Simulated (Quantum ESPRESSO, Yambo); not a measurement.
# How the form of the self-energy moves the gap of CsI (Pm-3m), part 2 of 2

How much does the gap of CsI (Pm-3m) depend on the approximation to the self-energy?

Quantum ESPRESSO 7.5 and Yambo 5.3.0; PBE and many-body steps on it, plane waves. Known limits of the many-body steps: not at the basis limit; no spin-orbit coupling.

So far. Step 2 (Empty states on the mesh, 4×4×4 mesh, 414 bands): On this mesh the gap is 3.887 eV. Step 4 (G0W0, Godby-Needs plasmon pole): The gap on the mesh goes from 3.89 eV to 5.68 eV, a correction of +1.79 eV.

## Step 5: One-shot COHSEX

This step: one-shot COHSEX on PBE, plane waves, norm-conserving pseudopotentials.

Input file gw4.in:

```
HF_and_locXC
gw0
dyson
cohsex
em1s
rim_cut
RandQpts= 1000000
RandGvec= 1 RL
EXXRLvcs= 76 Ry
VXCRLvcs= 304 Ry
Chimod= "HARTREE"
% BndsRnXs
 1 | 179 |
%
NGsBlkXs= 11.5 Ry
% LongDrXs
 1 | 1 | 1 |
%
% GbndRnge
 1 | 179 |
%
DysSolver= "n"
ExtendOut
% QPkrange
 6 | 6 | 16 | 19 |
 1 | 1 | 16 | 19 |
%
```

On the command line:

```console
> OMP_NUM_THREADS=1 mpirun -n 4 yambo -F gw4.in -J gw4 -C gw4 > gw4.log
```

Log:

```text
 Yambo, version 5.3.0

 [02] CORE Variables Setup
 =========================

  [... cell, symmetries and grids as in the set-up ...]

  [02.05] Energies & Occupations
  ==============================

  [X] === General ===
  [X] Electronic Temperature                        :  0.000000  0.000000 [eV K]
  [X] Bosonic    Temperature                        :  0.000000  0.000000 [eV K]
  [X] Finite Temperature mode                       : no
  [X] El. density                                   :  0.35700E+24 [cm-3]
  [X] Fermi Level                                   :  4.500338 [eV]

  [X] === Gaps and Widths ===
  [X] Conduction Band Min                           :  3.887360 [eV]
  [X] Valence Band Max                              :  0.000000 [eV]
  [X] Filled Bands                                  :  17
  [X] Empty Bands                                   :    18   414
  [X] Direct Gap                                    :  3.972814 [eV]
  [X] Direct Gap localized at k                     :  1
  [X] Indirect Gap                                  :  3.887360 [eV]
  [X] Indirect Gap between kpts                     :   6   1
  [X] Last valence band width                       :  1.295029 [eV]
  [X] 1st conduction band width                     :  3.311567 [eV]

 [03] Transferred momenta grid and indexing
 ==========================================

 IBZ Q-points                                      :  10
 BZ  Q-points                                      :   64

 K/Q-points units:
 rlu = crystal or reduced units; cc = cartesian coordinates; iku = interal k-units

 Q [ 1]         [rlu]:  0.000000  0.000000  0.000000
 Q [ 2]         [rlu]:  0.000000  0.000000  0.250000
 Q [ 3]         [rlu]:  0.000000  0.000000 -0.500000
[...]
[xc] Functional : Perdew, Burke & Ernzerhof(X)+Perdew, Burke & Ernzerhof(C)
 [xc] LIBXC used to calculate xc functional
  PP Number of Atomic Species                      :  2
  NLCC RL compoments                               :   57555
  PP Number of Atomic Species                      :  2
  NLCC RL compoments                               :   57555

 [xc] E_xc :  -25.08192 [Ha]
      E_xc :  -50.16385 [Ry]

  Local XC kind (lXC) : Perdew, Burke & Ernzerhof(X)+Perdew, Burke & Ernzerhof(C)
  Non-Local XC kind (nlXC) : Hartree-Fock

  Corrections @ K [1] :  [eV]
 <16|nlXC|16> = -16.09342 -0.89392E-17 <16|lXC|16> = -13.12568  0.47204E-16
 <17|nlXC|17> = -16.09342 -0.92366E-17 <17|lXC|17> = -13.12568 -0.18882E-15
 <18|nlXC|18> = -3.927436  0.95271E-18 <18|lXC|18> = -7.598691  0.18882E-15
[...]
Corrections @ K [6] :  [eV]
[...]
<18|nlXC|18> = -3.298994  0.35117E-18 <18|lXC|18> = -6.996225 -0.23602E-16
 <19|nlXC|19> = -4.113268 -0.44432E-18 <19|lXC|19> = -7.987630 -0.59005E-17

 [08] Dyson equation: Newton solver
 ==================================

 [Newton] Sc step       :  0.100000 [eV]
 [Newton] Sc steps      :  1

  [08.01] G0W0 (COHSEX)
  =====================

  [  GW  ] Bands range     :   1  19

  QP @ state[ 1 ] K range:  1  1
  QP @ state[ 1 ] b range:  16  19
  QP @ state[ 2 ] K range:   6   6
  QP @ state[ 2 ] b range:  16  19

   Sc Empty Bands                                   : no
   Sc bands terminator                              : no
   Sx RL components                                 :   7153

   QP @ state[ 1 ] K range                          :  1  1
   QP @ state[ 1 ] b range                          :  16  19
   QP @ state[ 2 ] K range                          :   6   6
   QP @ state[ 2 ] b range                          :  16  19
   GF WF`s kind                                     : Perdew, Burke & Ernzerhof(X)+Perdew, Burke & Ernzerhof(C)
   Xs energies kind                                 : Perdew, Burke & Ernzerhof(X)+Perdew, Burke & Ernzerhof(C)
   Xs WF`s kind                                     : Perdew, Burke & Ernzerhof(X)+Perdew, Burke & Ernzerhof(C)

 [11] Game Over & Game summary
```

This step gave:

```yaml
quasiparticle_gap_on_the_points_computed: 6.743 eV
starting_gap_on_the_mesh: 3.887 eV
k_of_the_valence_top: 0, -0.5, -0.5
k_of_the_conduction_bottom: 0, 0, 0
least_direct_quasiparticle_gap_on_the_computed_points: 6.890 eV
z_at_the_valence_top: 1
z_at_the_conduction_bottom: 1
```

Against G0W0 in Yambo (4×4×4 mesh, 179 bands, screening to 156.5 eV, Godby-Needs plasmon pole), the gap moves by +1.068 eV.

## Step 6: One-shot Hartree-Fock

This step: one-shot Hartree-Fock on PBE, plane waves, norm-conserving pseudopotentials.

Input file gw5.in:

```
HF_and_locXC
rim_cut
RandQpts= 1000000
RandGvec= 1 RL
EXXRLvcs= 76 Ry
VXCRLvcs= 304 Ry
% QPkrange
 6 | 6 | 16 | 19 |
 1 | 1 | 16 | 19 |
%
```

On the command line:

```console
> OMP_NUM_THREADS=1 mpirun -n 4 yambo -F gw5.in -J gw5 -C gw5 > gw5.log
```

Log:

```text
 Yambo, version 5.3.0

 [02] CORE Variables Setup
 =========================

  [... cell, symmetries and grids as in the set-up ...]

  [02.05] Energies & Occupations
  ==============================

  [X] === General ===
  [X] Electronic Temperature                        :  0.000000  0.000000 [eV K]
  [X] Bosonic    Temperature                        :  0.000000  0.000000 [eV K]
  [X] Finite Temperature mode                       : no
  [X] El. density                                   :  0.35700E+24 [cm-3]
[...]
[xc] E_xc :  -25.08192 [Ha]
      E_xc :  -50.16385 [Ry]

  Local XC kind (lXC) : Perdew, Burke & Ernzerhof(X)+Perdew, Burke & Ernzerhof(C)
  Non-Local XC kind (nlXC) : Hartree-Fock

  Corrections @ K [1] :  [eV]
 <16|nlXC|16> = -16.09342 -0.89392E-17 <16|lXC|16> = -13.12568  0.47204E-16
 <17|nlXC|17> = -16.09342 -0.92366E-17 <17|lXC|17> = -13.12568 -0.18882E-15
 <18|nlXC|18> = -3.927436  0.95271E-18 <18|lXC|18> = -7.598691  0.18882E-15
[...]
Corrections @ K [6] :  [eV]
[...]
<18|nlXC|18> = -3.298994  0.35117E-18 <18|lXC|18> = -6.996225 -0.23602E-16
 <19|nlXC|19> = -4.113268 -0.44432E-18 <19|lXC|19> = -7.987630 -0.59005E-17

 [08] Game Over & Game summary
```

Numbers from this step:

```yaml
quasiparticle_gap_on_the_mesh: 10.50 eV
starting_gap_on_the_mesh: 3.887 eV
k_of_the_valence_top: 0, -0.5, -0.5
k_of_the_conduction_bottom: 0, 0, 0
least_direct_quasiparticle_gap_on_the_computed_points: 10.61 eV
```

Against G0W0 in Yambo (4×4×4 mesh, 179 bands, screening to 156.5 eV, Godby-Needs plasmon pole), the gap moves by +4.828 eV.

## Step 7: Side by side

```
                           run   mesh  bands  screening cutoff (eV)  DFT gap (eV)  gap on the mesh (eV)  direct (eV)
G0W0, Godby-Needs plasmon pole  4×4×4    179                  156.5         3.887                 5.676        5.776
               one-shot COHSEX  4×4×4    179                  156.5         3.887                 6.743        6.890
         one-shot Hartree-Fock  4×4×4      -                      -         3.887                10.503       10.612
```

## Step 8: What came out

* G0W0, Godby-Needs plasmon pole: 5.676 eV
* one-shot COHSEX: 6.743 eV
* one-shot Hartree-Fock: 10.503 eV
* known limits: not at the basis limit; no spin-orbit coupling

One-shot COHSEX: +1.068 eV against G0W0, Godby-Needs plasmon pole. One-shot Hartree-Fock: +4.828 eV against G0W0, Godby-Needs plasmon pole. Bare exchange alone opens the gap to 10.50 eV; against G0W0, correlation takes back 4.83 eV. Static COHSEX lies above G0W0: it lacks the factor Z and overstates the Coulomb hole of the filled states. Bands and cutoff are finite, so the gap is not at the basis limit. The miss can reach some tenths of an eV and take either sign; the mesh is an error of its own. The many-body steps are scalar-relativistic: spin-orbit coupling is not in them.

[Paths, hosts, dates, memory and timing lines, banners, echoed tables and standing remarks are left out of the program output.]

[Logs are printed without paths, hosts, clocks, repeated set-up lines and the standing remarks that a program may print on its own settings, such as how far it seeks lower states.]

[Runs of the session that timed out or met a known fault of the program may be left out.]

[Hosts, paths, dates, database ids (printed as entryN), source tags and the programs' standing remarks are cut or masked in the printed files.]
